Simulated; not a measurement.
# Where H_Al puts its levels in the gap of AlH3 (R-3c)

Wanted: the transition levels of a antisite in AlH3 (R-3c), from a cell of 64 host atoms with 1 Al taken out and 1 H put in.

Main program and level: unnamed code; place-levels on LDA runs: charge-transition levels and formation energies with image-charge correction and potential alignment at the atomic sites.

## 1. Set-up

The cell holds 64 atoms: 15 Al and 49 H. Its edges and angles: a = 9.236 Å, b = 9.236 Å, c = 9.236 Å, α = 55.4°, β = 55.4°, γ = 55.4°. It derives from AlH3 (space group R-3c). Nearest the centre at fractional (0.500, 0.500, 0.500): H58 at 0.00 Å, H56 at 1.71 Å, H13 at 1.71 Å, H23 at 1.71 Å, H38 at 1.71 Å, H28 at 1.71 Å, H43 at 1.71 Å, H39 at 3.04 Å.

Structure file:

```xyz
64
Lattice="4.2944 2.4794 7.7916 -4.2944 2.4794 7.7916 0.0000 -4.9587 7.7916" Properties=species:S:1:pos:R:3 pbc="T T T"
Al    0.0000    0.0000    5.8437
Al    0.0000    0.0000    0.0000
H    -0.7360    1.2045    4.8698
H     1.4112    0.0352    4.8698
H     0.6751    1.2397    6.8177
H    -1.4112   -0.0352    6.8177
H     0.7360   -1.2045    6.8177
H    -0.6751   -1.2397    4.8698
Al    0.0000   -2.4794    9.7396
Al    0.0000   -2.4794    3.8958
H    -0.7360   -1.2748    8.7656
H     1.4112   -2.4442    8.7656
H     0.6751   -1.2397   10.7135
H    -1.4112   -2.5145   10.7135
H     0.7360   -3.6839   10.7135
H    -0.6751   -3.7190    8.7656
Al   -2.1472    1.2397    9.7396
Al   -2.1472    1.2397    3.8958
H    -2.8832    2.4442    8.7656
H    -0.7360    1.2748    8.7656
H    -1.4720    2.4794   10.7135
H    -3.5584    1.2045   10.7135
H    -1.4112    0.0352   10.7135
H    -2.8223    0.0000    8.7656
Al   -2.1472   -1.2397   13.6354
Al   -2.1472   -1.2397    7.7916
H    -2.8832   -0.0352   12.6614
H    -0.7360   -1.2045   12.6614
H    -1.4720    0.0000   14.6093
H    -3.5584   -1.2748   14.6093
H    -1.4112   -2.4442   14.6093
H    -2.8223   -2.4794   12.6614
Al    2.1472    1.2397    9.7396
Al    2.1472    1.2397    3.8958
H     1.4112    2.4442    8.7656
H     3.5584    1.2748    8.7656
H     2.8223    2.4794   10.7135
H     0.7360    1.2045   10.7135
H     2.8832    0.0352   10.7135
H     1.4720    0.0000    8.7656
Al    2.1472   -1.2397   13.6354
Al    2.1472   -1.2397    7.7916
H     1.4112   -0.0352   12.6614
H     3.5584   -1.2045   12.6614
H     2.8223    0.0000   14.6093
H     0.7360   -1.2748   14.6093
H     2.8832   -2.4442   14.6093
H     1.4720   -2.4794   12.6614
Al    0.0000    2.4794   13.6354
Al    0.0000    2.4794    7.7916
H    -0.7360    3.6839   12.6614
H     1.4112    2.5145   12.6614
H     0.6751    3.7190   14.6093
H    -1.4112    2.4442   14.6093
H     0.7360    1.2748   14.6093
H    -0.6751    1.2397   12.6614
Al    0.0000    0.0000   17.5312
H     0.0000    0.0000   11.6875
H    -0.7360    1.2045   16.5572
H     1.4112    0.0352   16.5572
H     0.6751    1.2397   18.5052
H    -1.4112   -0.0352   18.5052
H     0.7360   -1.2045   18.5052
H    -0.6751   -1.2397   16.5572
```

The host's dielectric constants go in as inputs: (5.15, 5.15, 5.35) for the electrons alone, (11.67, 11.67, 14.54) with the ions, computed on the host (DFPT, LDA).

The cell's shortest repeat is 8.6 Å.

## 2. What was run first

Levels follow from differences of total energies between charge states, each relaxed by itself.

Random displacements of about 0.03 Å break the site symmetry at the start, so that the relaxation can reach a distorted minimum if there is one. Forces are taken at the zone centre alone. The cell holds 2 electrons more than the neutral one, with a uniform background that keeps it neutral on the whole.

One of the inputs; charge, spin and start change from state to state.

qm2.relax/input.yaml

```yaml
crystal:
  lattice:
    - [2.14718722, 1.23967914, 3.89582123]
    - [-2.14718722, 1.23967914, 3.89582123]
    - [0.0, -2.47935823, 3.89582125]
  atoms:
    - { symbol: Al, position: [0.5, 0.5, 0.5] }
    - { symbol: Al, position: [0.0, 0.0, 0.0] }
    - { symbol: H, position: [0.40721507, 0.75, 0.09278493] }
    - { symbol: H, position: [0.75, 0.09278493, 0.40721507] }
    - { symbol: H, position: [0.90721507, 0.59278493, 0.25] }
    - { symbol: H, position: [0.25, 0.90721507, 0.59278493] }
    - { symbol: H, position: [0.59278493, 0.25, 0.90721507] }
    - { symbol: H, position: [0.09278493, 0.40721507, 0.75] }
  supercell: [2, 2, 2]
  defects: [{ substitution: { at: 57, symbol: H } }]
total_charge: -2
basis:
  ecutwfc: 420
  xc_grid: 2
hamiltonian:
  xc: lda
kpoints:
  mp_grid: { grid: [1, 1, 1] }
scf:
  occupations: { method: fixed }
  max_iter: 60
output:
  forces: true
  charged_corrections:
    epsilon: [5.15, 5.15, 5.35]
    static_epsilon: [11.67, 11.67, 14.54]
relax:
  f_tol: 0.02
  max_steps: 80
  random_displacement: { amplitude: 0.03, seed: 6342 }
checkpoint:
  write: "../qm2.relax.run"
  compress: false
  write_wavefunctions: true
  write_every: 100000
```

Command:

```bash
$ dft run input.yaml --threads 2 --pin off --max-ram 3768MiB --backend cpu --events-out ev --progress --plain --runs-dir out
```

Defect states can disperse in a cell of this size, so the energy is taken again at a 2×2×2 shifted mesh, on the relaxed structure.

The run of this state that the levels use, under LDA:

qm2.point/input.yaml

```yaml
crystal:
  checkpoint: "../qm2.relax.run"
  host: checkpoint
total_charge: -2
basis:
  ecutwfc: 420
  xc_grid: 2
hamiltonian:
  xc: lda
kpoints:
  mp_grid: { grid: [2, 2, 2], shift: [0.5, 0.5, 0.5] }
scf:
  occupations: { method: fermi_dirac, width: 0.01 }
  max_iter: 60
output:
  forces: true
  eigenvalues: true
  charged_corrections:
    epsilon: [5.15, 5.15, 5.35]
    static_epsilon: [11.67, 11.67, 14.54]
    defect_position: [0.5, 0.5, 0.5]
  eigenstates: { localisation: true }
  populations: true
  band_densities: [{ bands: [v1, v1] }, { bands: [c1, c1] }]
  write_density: true
  write_potential: true
  volumetric_format: npy
  elf: true
checkpoint:
  write: "../qm2.point.run"
  compress: false
  write_wavefunctions: false
  write_every: 100000
```

Relaxations under LDA at the zone centre alone; times on 2 threads of Arm Neoverse V2, shared host:

```csv
charge,moment (μB),occupations,outcome,steps,largest displacement against the far atoms (Å),time
−2,0,fixed,converged,21,1.36,35 s
−1,1,fixed,not converged,-,-,21 s
−1,1,fermi-dirac,converged,20,1.42,82 s
0,0,fixed,not converged,-,-,7.6 s
0,0,fermi-dirac,converged,34,2.56,63 s
+1,1,fixed,not converged,-,-,20 s
+1,1,fermi-dirac,converged,33,2.65,2.3 min
+2,0,fixed,converged,28,2.62,47 s
```

Single points under LDA at a 2×2×2 shifted mesh; times on 2 threads of Arm Neoverse V2, shared host:

```csv
charge,moment (μB),occupations,outcome,time
−2,0,fermi-dirac,converged,23 s
−1,1,fermi-dirac,converged,52 s
0,0,fermi-dirac,converged,24 s
+1,1,fermi-dirac,converged,56 s
+2,0,fermi-dirac,converged,21 s
```

Distances (Å) from H58 to the nearest atoms after relaxation with LDA:

```csv
charge,moment (μB),1.,2.,3.,4.,5.,6.
−2,0,H 0.81,H 1.61,Al 2.12,H 2.14,H 2.20,H 2.22
−1,1,H 0.81,H 1.75,Al 2.10,H 2.13,H 2.20,H 2.34
0,0,H 0.80,H 1.80,Al 2.02,H 2.13,H 2.17,H 2.31
+1,1,H 0.83,H 1.47,H 2.14,Al 2.15,H 2.23,H 2.23
+2,0,H 0.80,H 2.02,Al 2.02,H 2.11,H 2.14,H 2.20
```

## 3. place-levels, LDA

A charged cell interacts with its images and the background, and its potential has another zero than the host's. place-levels removes the first by a point-charge model, screened by the static dielectric constant since the ions have relaxed around the charge, and the second by comparing potentials at atoms far from the defect.

The host is a run of the defect-free crystal in the same cutoffs, grids and k-points, so that basis and sampling errors cancel in part in the differences. The host is run in a cell of 8 atoms on a matching mesh. Its band edges are searched through the zone by a band path, so the gap is smaller than, or equal to, that on the mesh. Chemical potentials are energies per atom of Al (fcc) and H (H2 molecule), run with the same functional and cutoff.

levels.point.yaml

```yaml
host:
  run: host.point.run
states: [qm2.point.run, qm1_M1.point.run, q0.point.run, qp1_M1.point.run, qp2.point.run]
geometry_from:
  qm2.point.run: qm2.relax.run
  qm1_M1.point.run: qm1_M1.relax_smeared.run
  q0.point.run: q0.relax_smeared.run
  qp1_M1.point.run: qp1_M1.relax_smeared.run
  qp2.point.run: qp2.relax.run
  host.point.run: host.relax.run
chemical_potentials:
  Al:
    energy: -512.883432
    dataset: <sha256 of the dataset>
  H:
    energy: -15.478237
    dataset: "<sha256 of the dataset>"
```

Command:

```bash
$ dft place-levels levels.point.yaml -- --threads 2 --pin off --max-ram 3768MiB
```

Numbers of over 12 decimals in the logs are rounded to 6 here.

Output:

```text
[... repeated set-up lines and file paths are left out, and long positions are rounded to six places ...]
(+2/+1) 2.299 eV above the valence edge (+2.580 eV without the band-filling correction), in the conduction band; not on the lower envelope
(+1/0) 1.093 eV above the valence edge (+0.812 eV without the band-filling correction), 1.190 eV under the conduction edge; not on the lower envelope
(0/-1) 3.267 eV above the valence edge (+3.355 eV without the band-filling correction), in the conduction band; not on the lower envelope
(-1/-2) 1.894 eV above the valence edge (+1.807 eV without the band-filling correction), 0.388 eV under the conduction edge; not on the lower envelope
(+2/0) 1.696 eV above the valence edge, 0.587 eV under the conduction edge: charges between them are lowest nowhere
(0/-2) 2.581 eV above the valence edge, in the conduction band: charges between them are lowest nowhere
formation energy of charge +2: -0.589 eV with the Fermi level at the valence edge
formation energy of charge +1: +1.710 eV with the Fermi level at the valence edge
formation energy of charge 0: +2.803 eV with the Fermi level at the valence edge
formation energy of charge -1: +6.071 eV with the Fermi level at the valence edge
formation energy of charge -2: +7.965 eV with the Fermi level at the valence edge
  edges by lda, gap 2.283 eV; the host is sampled to repeats of 17.18 Å
  the defect's cells are sampled to repeats of 17.18 Å, like sampling
  charge +2: -8464.1736 eV with its correction of +0.192 eV, at epsilon [11.67, 11.67, 14.54], aligned at sites: -0.3219 eV, mean over 9 atomic sites at or beyond 4.29 Å from the defect at [0.5000, 0.5000, 0.5000], with +0.000000 for the charge's moments and [...]
  charge +1: -8459.8327 eV with its correction of +0.048 eV, at epsilon [11.67, 11.67, 14.54], aligned at sites: -0.1612 eV, mean over 9 atomic sites at or beyond 4.29 Å from the defect at [0.5000, 0.5000, 0.5000], with +0.000000 for the charge's moments and [...]
  charge 0: +0.000 eV for its dipole among its images, +0.000 omitted
  charge -1: -8452.1430 eV with its correction of +0.527 eV, at epsilon [11.67, 11.67, 14.54], aligned at sites: -0.3184 eV, mean over 9 atomic sites at or beyond 4.29 Å from the defect at [0.5000, 0.5000, 0.5000], with +0.000000 for the charge's moments and [...]
  charge -2: -8448.5747 eV with its correction of +1.539 eV, at epsilon [11.67, 11.67, 14.54], aligned at sites: -0.3517 eV, mean over 9 atomic sites at or beyond 4.29 Å from the defect at [0.5000, 0.5000, 0.5000], with +0.000000 for the charge's moments and [...]
  of states[4] (qp2.point.run): how wide its charge is, is not read beside other atoms or cores, and a band state would take no correction. [...]
  of states[3] (qp1_M1.point.run): how wide its charge is, is not read beside other atoms or cores, and a band state would take no correction. [...]
  of states[2] (q0.point.run): its sublattices stand up to 0.0292 Å off the host's, which by the two runs' forces adds about +0.02 eV to its energy against the host's, and moves the band edges: relax the crystal first, and build the cells on it; [...]
  of states[1] (qm1_M1.point.run): how wide its charge is, is not read beside other atoms or cores, and a band state would take no correction. [...]
  of states[0] (qm2.point.run): how wide its charge is, is not read beside other atoms or cores, and a band state would take no correction. [...]
```

It took 0.23 s on 2 threads of Arm Neoverse V2, shared host.

Under LDA the gap is 2.28 eV, (+2/+1) 2.30 (outside the gap) (with band filling), (+1/0) 1.09 (with band filling), (0/−1) 3.27 (outside the gap) (with band filling), (−1/−2) 1.89 (with band filling) eV; the steps are inverted, so the lowest state changes at (+2/0) 1.70 eV.

Levels between the charges placed, in eV above the valence top:

```csv
,gap (eV),(+2/+1),(+1/0),(0/−1),(−1/−2)
LDA,2.28,2.30,1.09,3.27,1.89
```

Corrections by state:

```csv
charge,moment (μB),image terms and alignment (eV),band filling (eV),ε used,"over the lowest of its charge, as the program ranks them, band filling apart (eV)"
+2,0.0,0.192,-,"principal values (11.67, 11.67, 14.54)",0.000
+1,1.0,0.048,-0.281,"principal values (11.67, 11.67, 14.54)",0.000
0,0.0,0.000,-,-,0.000
−1,1.0,0.527,-0.087,"principal values (11.67, 11.67, 14.54)",0.000
−2,0.0,1.539,-,"principal values (11.67, 11.67, 14.54)",0.000
```

From the program's caveats on the states, each cut to its opening words:

- charge +2, +1 (1 μB), −1 (1 μB), −2: how wide its charge is, is not read beside other atoms or cores, and a band state would take no correction
- charge +2, +1 (1 μB), −2: its alignment with the host at atomic sites is doubtful: the bonds of the host's hydrogens, which are not read, differ in the charged cell from the host's by [...]
- charge +2: the host's ions (past the first shell or, of a walk that freed a part, those that it held) aren't shown at rest: they stand up to 0.337 Å off their sites, 1.15 [...]
- charge +2: its sublattices stand up to 0.0342 Å off the host's, which by the two runs' forces adds about +0.02 eV to its energy against the host's, and moves the band [...]
- charge +2: its displacements don't fall off away from the defect: farther atoms stand 0.058 Å off the host's places
- charge +1 (1 μB): a band-filling correction moves a carrier to the host's band edge, which changes its energy by -0.281 eV
- charge +1 (1 μB): its alignment with the host at atomic sites is doubtful: the mean over the far sites moves by +0.0697 eV from their farther parts to their nearer, more than [...]
- charge +1 (1 μB): the host's ions (past the first shell or, of a walk that freed a part, those that it held) aren't shown at rest: they stand up to 0.278 Å off their sites, 2.08 [...]
- charge +1 (1 μB): its sublattices stand up to 0.0412 Å off the host's, which by the two runs' forces adds about -0.01 eV to its energy against the host's, and moves the band [...]
- charge +1 (1 μB): its displacements don't fall off away from the defect: farther atoms stand 0.056 Å off the host's places
- charge +1 (1 μB): its moments are held at its close (magnetization.spin_locking), by a field of 0.086 eV a Bohr magneton, and its energy and levels are of the state that this [...]
- charge 0: its sublattices stand up to 0.0292 Å off the host's, which by the two runs' forces adds about +0.02 eV to its energy against the host's, and moves the band [...]
- charge 0: its displacements don't fall off away from the defect: farther atoms stand 0.043 Å off the host's places
- charge −1 (1 μB): a band-filling correction moves a carrier to the host's band edge, which changes its energy by -0.087 eV

The host's formation energy from the elements is -0.131 eV per atom; it sets how far the chemical potentials can move.

Limit set by the element alone; other compounds of these elements are not counted. Chemical potentials from the elements' reference states: Al 0.00 eV, H -0.17 eV. Formation energy by charge state (Al-rich; gap 2.28 eV):

```csv
charge,at valence top (eV),at conduction bottom (eV),correction included (eV)
+2,-0.41,4.15,0.19
+1,1.88,4.17,-0.23
0,2.98,2.98,0.00
−1,6.25,3.96,0.44
−2,8.14,3.57,1.54
```

```json
{"Fermi level (eV)": "0.00", "lowest formation energy (eV)": "-0.41"}
{"Fermi level (eV)": "0.21", "lowest formation energy (eV)": "0.00"}
{"Fermi level (eV)": "0.41", "lowest formation energy (eV)": "0.42"}
{"Fermi level (eV)": "0.62", "lowest formation energy (eV)": "0.83"}
{"Fermi level (eV)": "0.83", "lowest formation energy (eV)": "1.24"}
{"Fermi level (eV)": "1.04", "lowest formation energy (eV)": "1.66"}
{"Fermi level (eV)": "1.25", "lowest formation energy (eV)": "2.08"}
{"Fermi level (eV)": "1.45", "lowest formation energy (eV)": "2.49"}
{"Fermi level (eV)": "1.66", "lowest formation energy (eV)": "2.91"}
{"Fermi level (eV)": "1.87", "lowest formation energy (eV)": "2.98"}
{"Fermi level (eV)": "2.08", "lowest formation energy (eV)": "2.98"}
{"Fermi level (eV)": "2.28", "lowest formation energy (eV)": "2.98"}
```

Limit set by the element alone; other compounds of these elements are not counted. Chemical potentials from the elements' reference states: H 0.00 eV, Al -0.52 eV. Formation energies (H-rich), with the Fermi level at the valence top and at the conduction bottom (gap 2.28 eV):

```csv
charge,at valence top (eV),at conduction bottom (eV),correction included (eV)
+2,-1.11,3.45,0.19
+1,1.19,3.47,-0.23
0,2.28,2.28,0.00
−1,5.55,3.26,0.44
−2,7.44,2.88,1.54
```

| Fermi level (eV) | lowest formation energy (eV) |
| --- | --- |
| 0.00 | -1.11 |
| 0.21 | -0.70 |
| 0.41 | -0.28 |
| 0.62 | 0.13 |
| 0.83 | 0.55 |
| 1.04 | 0.96 |
| 1.25 | 1.38 |
| 1.45 | 1.79 |
| 1.66 | 2.21 |
| 1.87 | 2.28 |
| 2.08 | 2.28 |
| 2.28 | 2.28 |

[end of part 1 of 2]

[Logs are printed without paths, hosts, clocks, repeated set-up lines and the standing remarks that a program may print on its own settings, such as how far it seeks lower states.]

[Hosts, paths, dates, database ids (printed as entryN), source tags and the programs' standing remarks are cut or masked in the printed files.]

[Where a table of states has a column of steps, it counts the stored structures, which are thinned; the runs took as many ionic steps or more.]

[A defect's name tells the site on which it was built; relaxed atoms can leave that site.]

[For some hosts the program warned that the k-mesh of the response run may be too coarse for force constants and the static dielectric constant; such warnings are not shown here.]
